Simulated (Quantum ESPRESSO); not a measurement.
# O K-edge XANES of Nd2O3 (P-3m1), part 2 of 5

Wanted: the O K-edge spectrum of Nd2O3 (P-3m1), site by site, with its photon-energy scale.

Quantum ESPRESSO 7.5; X-ray absorption near-edge structure, plane-wave PAW LDA, one-electron final states by a Lanczos continued fraction.

So far. Step 2 (Ground state of the crystal): The mesh shows a gap of 3.87 eV, so the hole is first treated in a charged cell, without the excited electron. Step 3 (Spectrum without a core hole, O atom 3): Main maxima below 24 eV (height): 1.7 eV (1.94), 5.0 eV (1.81), 6.2 eV (2.09), 8.6 eV (1.24), 18.4 eV (0.93) and 21.2 eV (0.95). A K edge sees empty p states on the absorber.

### Step 5. Spectrum without a core hole, O atom 4

This cheap baseline ignores the attraction of the hole: it shows the absorber's empty states as they are in the ground state.

The absorber has 3 Nd at 2.31 Å and 1 Nd at 2.39 Å (distorted tetrahedral, site symmetry 3m).

xspectra.in reads:

```
&input_xspectra
   calculation='xanes_dipole', edge='K'
   prefix='x', outdir='tmp', xiabs=3, xe0=11.333
   xonly_plot=.false., x_save_file='xanes.sav'
   xniter=3000, xcheck_conv=20, xerror=0.005
   xcoordcrys=.false., xepsilon(1)=1, xepsilon(2)=0, xepsilon(3)=0
/
&plot
   xnepoint=413, xemin=-10, xemax=45, terminator=.true., cut_occ_states=.true.
   xgamma=0.4
/
&pseudos
   filecore='../O.wfc'
/
&cut_occ
   cut_desmooth=0.1, cut_stepl=0.05, cut_stepu=0.05, cut_ierror=1e-5
/
7 7 4 0 0 0
```

Started as:

```
$ OMP_NUM_THREADS=1 mpirun --oversubscribe --bind-to none -np 4 xspectra.x -nk 4 -in xspectra.in > xspectra.out
```

What it wrote:

```text
     [... banner and references ...]
Reading input_file

     calculation: xanes_dipole

     xepsilon  [cartesian coordinates]:   1.000000   0.000000   0.000000

     xonly_plot: FALSE
        => complete calculation: Lanczos + spectrum plot

     filecore (core-wavefunction file): ../O.wfc

     main plot parameters:
        cut_occ_states: TRUE
        gamma_mode:  constant
        -> using xgamma [eV]:  0.40
        xemin [eV]: -10.00
        xemax [eV]:  45.00
        xnepoint:  413
        xe0 [eV]:  11.333000 (energy zero read in input file)

[...]
Results of STEP 1 successfully written in x_save_file
     x_save_file name:
     ->  xanes.sav
     x_save_file version:  2

     ... End STEP 1 ...

     ... Begin STEP 2 ...

     The spectrum is calculated using the following parameters:
        xe0 [eV]:   11.3330
        the occupied states are elimintate from the spectrum
        xemin [eV]: -10.00
        xemax [eV]:  45.00
        xnepoint:  413
        constant broadening parameter [eV]:    0.400
        Core level energy [eV]:  -543.1
         (from electron binding energy of neutral atoms in X-ray data booklet)

     Cross-section successfully written in xanes.dat

     ... End STEP 2 ...

                                END JOB XSpectra
```

It took 46 s on 4 MPI ranks of AMD EPYC 9R14 (Zen 4), shared host; peak memory 0.12 GiB.

The O K spectrum, O atom 4, no core hole (energy from the lowest empty level; intensity scaled to a mean of 1 over the first 20 eV; the points at xe0, where the cut of filled states can leave a spike, are interpolated; polarised curves are means over the symmetry-equivalent atoms):

```
E (eV)  isotropic  ε ⊥ c  ε ∥ c
  -2.0       0.07   0.07   0.08
  -1.5       0.10   0.10   0.10
  -1.0       0.14   0.14   0.14
  -0.5       0.25   0.26   0.23
   0.0       0.58   0.64   0.47
   0.5       1.04   1.07   0.97
   1.0       1.23   1.04   1.62
   1.5       1.27   0.94   1.94
   2.0       1.04   0.84   1.44
   2.5       1.06   0.89   1.40
   3.0       1.04   0.92   1.27
   3.5       0.95   0.84   1.17
   4.0       1.12   0.97   1.42
   4.5       1.49   1.44   1.58
   5.0       2.12   2.38   1.60
   5.5       2.16   2.45   1.57
   6.0       1.80   2.14   1.11
   6.5       1.47   1.77   0.87
   7.0       0.88   0.94   0.77
   7.5       0.76   0.72   0.84
   8.0       0.71   0.69   0.76
   8.5       0.86   0.88   0.82
   9.0       0.89   0.94   0.79
   9.5       0.79   0.82   0.74
  10.0       0.84   0.81   0.91
  10.5       1.06   0.96   1.26
  11.0       1.21   1.11   1.42
  11.5       1.15   1.02   1.41
  12.0       0.97   0.78   1.35
  12.5       0.87   0.66   1.29
  13.0       0.90   0.71   1.26
  13.5       0.94   0.84   1.13
  14.0       0.84   0.84   0.85
  14.5       0.89   0.95   0.77
  15.0       0.87   0.99   0.64
  15.5       0.74   0.85   0.51
  16.0       0.66   0.79   0.40
  16.5       0.66   0.78   0.41
  17.0       0.61   0.69   0.45
  17.5       0.65   0.74   0.48
  18.0       0.66   0.76   0.45
  18.5       0.71   0.83   0.48
  19.0       0.72   0.79   0.57
  19.5       0.68   0.70   0.63
  20.0       0.73   0.72   0.73
  20.5       0.67   0.65   0.73
  21.0       0.72   0.64   0.90
  21.5       0.77   0.69   0.93
  22.0       0.86   0.77   1.03
  22.5       0.99   0.96   1.05
  23.0       1.02   1.02   1.01
  23.5       1.00   0.95   1.10
  24.0       0.93   0.81   1.18
  24.5       0.82   0.75   0.97
  25.0       0.74   0.72   0.80
  25.5       0.59   0.56   0.66
  26.0       0.50   0.46   0.57
  26.5       0.52   0.50   0.57
  27.0       0.60   0.60   0.60
  27.5       0.54   0.57   0.50
  28.0       0.54   0.58   0.45
  28.5       0.52   0.58   0.40
  29.0       0.52   0.58   0.38
  29.5       0.55   0.65   0.37
  30.0       0.59   0.71   0.37
  30.5       0.66   0.79   0.39
  31.0       0.61   0.71   0.40
  31.5       0.54   0.60   0.43
  32.0       0.56   0.62   0.43
```

Main maxima below 24 eV (height): 1.3 eV (1.36), 5.3 eV (2.25), 8.8 eV (0.92), 11.0 eV (1.21), 13.3 eV (0.96) and 22.9 eV (1.02). 

### Step 6. Another broadening

The final state's lifetime shortens with energy, so measured features broaden above the edge; the saved Lanczos coefficients are redrawn with a width that grows.

xspectra_plot.in reads:

```
&input_xspectra
   calculation='xanes_dipole', edge='K'
   prefix='x', outdir='tmp', xiabs=3, xe0=11.333
   xonly_plot=.true., x_save_file='xanes.sav'
   xniter=3000, xcheck_conv=20, xerror=0.005
   xcoordcrys=.false., xepsilon(1)=1, xepsilon(2)=0, xepsilon(3)=0
/
&plot
   xnepoint=413, xemin=-10, xemax=45, terminator=.true., cut_occ_states=.true.
   gamma_mode='variable', gamma_energy(1)=4, gamma_energy(2)=25, gamma_value(1)=0.3, gamma_value(2)=2.5
/
&pseudos
   filecore='../O.wfc'
/
&cut_occ
   cut_desmooth=0.1, cut_stepl=0.05, cut_stepu=0.05, cut_ierror=1e-5
/
7 7 4 0 0 0
```

Started as:

```
$ OMP_NUM_THREADS=1 xspectra.x -in xspectra_plot.in > xspectra_plot.out
```

What it wrote:

```text
     [... banner and references ...]
Reading input_file
     -------------------------------------------------------------------------

     calculation: xanes_dipole

     xonly_plot: TRUE
        => only the spectrum plot

     main plot parameters:
        cut_occ_states: TRUE
        gamma_mode:  variable
        -> first, constant up to point ( 4.00, 0.30) [eV]
        -> then, linear up to point (25.00, 2.50) [eV]
        -> finally, constant up to xemax
        xemin [eV]: -10.00
        xemax [eV]:  45.00
        xnepoint:  413
[...]
xemin [eV]: -10.00
        xemax [eV]:  45.00
        xnepoint:  413
        energy-dependent broadening parameter:
         -> first, constant up to point ( 4.00, 0.30) [eV]
         -> then, linear up to point (25.00, 2.50) [eV]
         -> finally, constant up to xemax
        Core level energy [eV]:  -543.1
         (from electron binding energy of neutral atoms in X-ray data booklet)

     Cross-section successfully written in xanes.dat

     -------------------------------------------------------------------------
                                END JOB XSpectra
     -------------------------------------------------------------------------
[key lines of the parts left out:]
Fermi level [eV]:   9.3985
```

Run time: 5.6 s. Hardware: 1 MPI rank; peak memory 0.05 GiB.

With a Lorentzian half width 0.3 eV up to 4 eV, rising linearly to 2.5 eV at 25 eV (counted from xe0, 1.9 eV below the zero used here), the maxima are 1.3 eV (1.51), 2.5 eV (1.07), 5.3 eV (1.95), 11.0 eV (1.00) and 22.5 eV (0.77).

### Step 7. Reference energy of the supercell

The photon energy needs a difference of total energies, so the cell and mesh of the coming hole run are first run without a hole.

scf.in reads:

```
&control
   calculation='scf', prefix='x', pseudo_dir='../pp', outdir='tmp', tprnfor=.true.
/
&system
   ibrav=0, nat=15, ntyp=2, nbnd=64
   ecutwfc=50, ecutrho=360
   occupations='fixed'
/
&electrons
   conv_thr=1.5e-07, electron_maxstep=120
   mixing_beta=0.5
/
ATOMIC_SPECIES
Nd 1.0 Nd.lda-spdn-kjpaw.UPF
O 1.0 O.lda-n-kjpaw.UPF
CELL_PARAMETERS angstrom
  5.77074349 3.33174031 0.00000000
  0.00000000 -6.66348061 0.00000000
  1.92358116 3.33174031 -6.02041543
ATOMIC_POSITIONS crystal
Nd   0.08262002 0.58404665 0.75213994
Nd   0.41595335 0.25071331 0.75213994
Nd   0.74928669 0.91737998 0.75213994
Nd   0.58404665 0.74928669 0.24786006
Nd   0.91737998 0.41595335 0.24786006
Nd   0.25071331 0.08262002 0.24786006
O    0.00000000 0.00000000 0.00000000
O    0.33333333 0.66666667 0.00000000
O    0.66666667 0.33333333 0.00000000
O    0.21505428 0.45161239 0.35483716
O    0.54838761 0.11827905 0.35483716
O    0.88172095 0.78494572 0.35483716
O    0.45161239 0.88172095 0.64516284
O    0.78494572 0.54838761 0.64516284
O    0.11827905 0.21505428 0.64516284
K_POINTS automatic
4 4 4 0 0 0
```

Started as:

```
$ OMP_NUM_THREADS=1 mpirun --oversubscribe --bind-to none -np 4 pw.x -nk 4 -in scf.in > scf.out
```

What it wrote:

```text
     [... banner and references ...]
[banner, memory and clock lines left out]
Found identity + (  0.3333 -0.3333  0.0000) symmetry
     This is a supercell, fractional translations are disabled
     using ibrav=0 with symmetry is DISCOURAGED, use correct ibrav instead

     G-vector sticks info

     bravais-lattice index     =            0
     lattice parameter (alat)  =      12.5922  a.u.
     unit-cell volume          =    1562.2696 (a.u.)^3
     number of atoms/cell      =           15
[...]
Forces acting on atoms (cartesian axes, Ry/au):

     atom    1 type  1   force =     0.00000181   -0.00000354    0.01531750
     atom    2 type  1   force =    -0.00000397    0.00000020    0.01531750
     atom    3 type  1   force =     0.00000216    0.00000334    0.01531750
[...]
atom   14 type  2   force =     0.00000043    0.00000040   -0.00125550
     atom   15 type  2   force =    -0.00000056    0.00000017   -0.00125550

     Total force =     0.037646     Total SCF correction =     0.000624

     XML data file, charge density, pseudopotentials, collected wavefunctions
[key lines of the parts left out:]
!    total energy              =   -3282.03471410 Ry
convergence has been achieved in  24 iterations
```

Run time: 99 s. Hardware: 4 MPI ranks; peak memory 0.39 GiB.

Reference energy: -1588543.946 eV with the cores included.

### Step 8. The atom with a core hole

The final state has one core electron fewer, so a PAW data set is made for an atom with that hole.

O.lda-n-kjpaw-1sch.ld1.in reads:

```
&input
   title='O', zed=8., rel=1, iswitch=3, dft='PZ',
   config='1s1 2s2 2p5'
/
&inputp
   file_pseudopw='O.lda-n-kjpaw-1sch.UPF', author='',
   lpaw=.true.,
   pseudotype=3,
   lloc=-1,
   rcloc=1.1,
   which_augfun='PSQ',
   rmatch_augfun_nc=.true.,
   nlcc=.true.,
   new_core_ps=.true.,
   rcore=0.7,
   tm=.true.,
   zval=7,
   lgipaw_reconstruction=.true., use_paw_as_gipaw=.true.
/
4
2S  1  0  2.00  0.00  1.00  1.30  0.0
2S  1  0  0.00  1.00  1.00  1.30  0.0
2P  2  1  5.00  0.00  0.90  1.35  0.0
2P  2  1  0.00  0.05  0.90  1.35  0.0
```

Started as:

```
$ ld1.x < O.lda-n-kjpaw-1sch.ld1.in > O.lda-n-kjpaw-1sch.ld1.out
```

What it wrote:

```text
     [... banner and references ...]
PAW data will be used for GIPAW calculation
     --------------------------- All-electron run ----------------------------

     O
     scalar relativistic calculation

     atomic number is  8.00
     dft =PZ   lsd =0 sic =0 latt =0  beta=0.20 tr2=1.0E-14
     Exchange-correlation= PZ
                           (   1   1   0   0   0   0   0)
     mesh =1095 r(mesh) =  99.04343 a.u. xmin = -7.00 dx = 0.01250
     1 Ry =  13.60569312 eV, c = 137.03599908

     n l     nl                  e(Ry)          e(Ha)          e(eV)
     1 0     1S 1( 1.00)       -41.9355       -20.9678      -570.5619
     2 0     2S 1( 2.00)        -1.9275        -0.9637       -26.2246
     2 1     2P 1( 5.00)        -0.8665        -0.4332       -11.7888

     final scf error:  4.0E-15 reached in  24 iterations

     Etot =    -110.050736 Ry,     -55.025368 Ha,   -1497.316544 eV

     Ekin =     109.503055 Ry,      54.751527 Ha,    1489.864957 eV
     Encl =    -270.735536 Ry,    -135.367768 Ha,   -3683.544616 eV
     Eh   =      63.959833 Ry,      31.979916 Ha,     870.217855 eV
     Exc  =     -12.778088 Ry,      -6.389044 Ha,    -173.854739 eV

     normalization and overlap integrals

     s(1S/1S) =  1.000000  <r> =   0.1934  <r2> =    0.0503  r(max) =   0.1266
     s(1S/2S) = -0.000240
     s(2S/2S) =  1.000000  <r> =   1.0741  <r2> =    1.4086  r(max) =   0.8151
     s(2P/2P) =  1.000000  <r> =   1.0981  <r2> =    1.6070  r(max) =   0.7104

     ------------------------ End of All-electron run ------------------------

     --------------------- Generating PAW atomic setup --------------------

      Generating local potential from pseudized AE potential:
      Matching radius rcloc =   1.1000

[...]
(   1   1   0   0   0   0   0)
     mesh =1095 r(mesh) =  99.04343 a.u. xmin = -7.00 dx = 0.01250
     1 Ry =  13.60569312 eV, c = 137.03599908

     n l     nl                  e(Ry)          e(Ha)          e(eV)
[...]
final scf error:  4.0E-15 reached in  24 iterations

     Etot =    -110.050736 Ry,     -55.025368 Ha,   -1497.316544 eV

     Ekin =     109.503055 Ry,      54.751527 Ha,    1489.864957 eV
     Encl =    -270.735536 Ry,    -135.367768 Ha,   -3683.544616 eV
     Eh   =      63.959833 Ry,      31.979916 Ha,     870.217855 eV
     Exc  =     -12.778088 Ry,      -6.389044 Ha,    -173.854739 eV

     normalization and overlap integrals

     s(1S/1S) =  1.000000  <r> =   0.1934  <r2> =    0.0503  r(max) =   0.1266
     s(1S/2S) = -0.000240
     s(2S/2S) =  1.000000  <r> =   1.0741  <r2> =    1.4086  r(max) =   0.8151
     s(2P/2P) =  1.000000  <r> =   1.0981  <r2> =    1.6070  r(max) =   0.7104

     ------------------------ End of All-electron run ------------------------

     ---------------------- Testing the pseudopotential ----------------------

     O
     scalar relativistic calculation

     atomic number is  8.00   valence charge is  7.00
     dft = SLA  PZ   NOGX NOGC   lsd =0 sic =0 latt =0  beta=0.20 tr2=1.0E-14
     mesh =1095 r(mesh) =  99.04343 xmin = -7.00 dx = 0.01250

     n l     nl             e AE (Ry)        e PS (Ry)    De AE-PS (Ry)
     1 0     2S   1( 2.00)       -1.92747       -1.92748        0.00000
     2 1     2P   1( 5.00)       -0.86646       -0.86647        0.00001

     eps = 5.9E-18  iter =  4

     Etot =    -110.050736 Ry,     -55.025368 Ha,   -1497.316544 eV
     Etotps =   -50.907907 Ry,     -25.453954 Ha,    -692.637362 eV

     Ekin =      48.297585 Ry,      24.148792 Ha,     657.122117 eV
     Encl =    -128.150435 Ry,     -64.075217 Ha,   -1743.575486 eV
     Ehrt =      41.723026 Ry,      20.861513 Ha,     567.670689 eV
     Ecxc =     -12.778083 Ry,      -6.389042 Ha,    -173.854681 eV
     (Ecc =      -0.066544 Ry,      -0.033272 Ha,      -0.905381 eV)

     ---------------------- End of pseudopotential test ----------------------
```

Elapsed: 0.96 s, on 1 MPI rank; peak memory 0.12 GiB.

Removing the core electron and adding it to the valence shell costs the free atom 530.6 eV.

### Step 9. Supercell with FCH, O atom 3

The holes are 6.7 Å apart. The excited electron is left out and a uniform background balances the charge.

scf.in: that of step 7 with these lines changed.

```diff
@@ -4,5 +4,6 @@
 &system
-   ibrav=0, nat=15, ntyp=2, nbnd=64
+   ibrav=0, nat=15, ntyp=3, nbnd=64
    ecutwfc=50, ecutrho=360
    occupations='fixed'
+   tot_charge=1
 /
@@ -14,2 +15,3 @@
 Nd 1.0 Nd.lda-spdn-kjpaw.UPF
+O0 1.0 O.lda-n-kjpaw-1sch.UPF
 O 1.0 O.lda-n-kjpaw.UPF
@@ -26,3 +28,3 @@
 Nd   0.25071331 0.08262002 0.24786006
-O    0.00000000 0.00000000 0.00000000
+O0   0.00000000 0.00000000 0.00000000
 O    0.33333333 0.66666667 0.00000000
```

Started as:

```
$ OMP_NUM_THREADS=1 mpirun --oversubscribe --bind-to none -np 4 pw.x -nk 4 -in scf.in > scf.out
```

What it wrote:

```text
     [... banner and references ...]
[banner, memory and clock lines left out]
using ibrav=0 with symmetry is DISCOURAGED, use correct ibrav instead

     G-vector sticks info

     bravais-lattice index     =            0
     lattice parameter (alat)  =      12.5922  a.u.
     unit-cell volume          =    1562.2696 (a.u.)^3
     number of atoms/cell      =           15
     number of atomic types    =            3
     number of electrons       =       120.00
     number of Kohn-Sham states=           64
     kinetic-energy cutoff     =      50.0000  Ry
     charge density cutoff     =     360.0000  Ry
     scf convergence threshold =      1.5E-07
     mixing beta               =       0.5000
     number of iterations used =            8  plain     mixing
     Exchange-correlation= SLA  PZ   NOGX NOGC
                           (   1   1   0   0   0   0   0)

     celldm(1)=  12.592153  celldm(2)=   0.000000  celldm(3)=   0.000000
     celldm(4)=   0.000000  celldm(5)=   0.000000  celldm(6)=   0.000000

     crystal axes: (cart. coord. in units of alat)
               a(1) = (   0.866025   0.500000   0.000000 )
               a(2) = (   0.000000  -1.000000   0.000000 )
               a(3) = (   0.288675   0.500000  -0.903494 )

     reciprocal axes: (cart. coord. in units 2 pi/alat)
               b(1) = (  1.154701  0.000000  0.368938 )
               b(2) = (  0.577350 -1.000000 -0.368938 )
               b(3) = (  0.000000  0.000000 -1.106814 )

     PseudoPot. #1 for Nd:     Pseudo is Projector augmented-wave + core cor, Zval = 11.0

     ../pp/O.lda-n-kjpaw-1sch.UPF
     Pseudo is Projector augmented-wave + core cor, Zval =  7.0
     Shape of augmentation charge: PSQ
[...]
ethr =  2.75E-09,  avg # of iterations =  3.4

     total energy              =   -3293.45290884 Ry
     estimated scf accuracy    <       0.00000095 Ry

     iteration # 20     ecut=    50.00 Ry     beta= 0.50
     Davidson diagonalization with overlap
     ethr =  7.89E-10,  avg # of iterations =  4.1

     End of self-consistent calculation

          k = 0.0000 0.0000 0.0000 (  9325 PWs)   bands (ev):

   -25.7496 -25.6165 -25.6038 -25.6038 -25.6027 -25.6027 -10.6120  -8.7938
    -8.7938  -8.7615  -8.7615  -8.4973  -7.5174  -7.1116  -7.0838  -6.9308
    -6.7969  -6.7969  -6.7543  -6.7543  -6.6443  -6.6443  -6.4967  -6.4967
[...]
8.1362   8.1362   8.1845   8.1845   8.6854   9.0711   9.0711   9.1926
     9.2113   9.2113   9.2252   9.4454  13.5975  13.6442  13.7798  14.1086

     [... bands of 13 further k-points ...]

     highest occupied, lowest unoccupied level (ev):     9.4454   13.3307

!    total energy              =   -3293.45290894 Ry
     total all-electron energy =   -116717.501113 Ry
     estimated scf accuracy    <       0.00000009 Ry

     The total energy is the sum of the following terms:
     one-electron contribution =     -91.18078031 Ry
     hartree contribution      =     128.06844542 Ry
     xc contribution           =    -477.88072502 Ry
     ewald contribution        =    -607.50885245 Ry
     one-center paw contrib.   =   -2244.95099658 Ry

     convergence has been achieved in  20 iterations

     Forces acting on atoms (cartesian axes, Ry/au):

     atom    1 type  1   force =     0.00009621    0.04910023    0.04123245
     atom    2 type  1   force =     0.04247394   -0.02463343    0.04123245
     atom    3 type  1   force =    -0.04257015   -0.02446680    0.04123245
[...]
atom   14 type  3   force =     0.00417460   -0.00275116   -0.01144524
     atom   15 type  3   force =     0.00029527    0.00499089   -0.01144524

     Total force =     0.160006     Total SCF correction =     0.000789

     XML data file, charge density, pseudopotentials, collected wavefunctions
```

Wall time 83 s (4 MPI ranks); peak memory 0.39 GiB; 5.5 min of CPU time.

Energy with the hole: -1588022.502 eV, cores included.

[end of part 2 of 5]

[Banner, clock and machine lines of the logs are left out without a mark of their own.]

[Logs are printed without paths, hosts, clocks, repeated set-up lines and the standing remarks that a program may print on its own settings, such as how far it seeks lower states.]

[Hosts, paths, dates, database ids (printed as entryN), source tags and the programs' standing remarks are cut or masked in the printed files.]

[Lists of maxima count a maximum above −3 eV only where it reaches 4 % of the highest in the window and stands out from its surroundings by 2 % of it (1.5 % where it reaches 55 %); shoulders and weaker maxima are passed over, and of the rest the first, up to two pre-edge ones and the few strongest are named.]
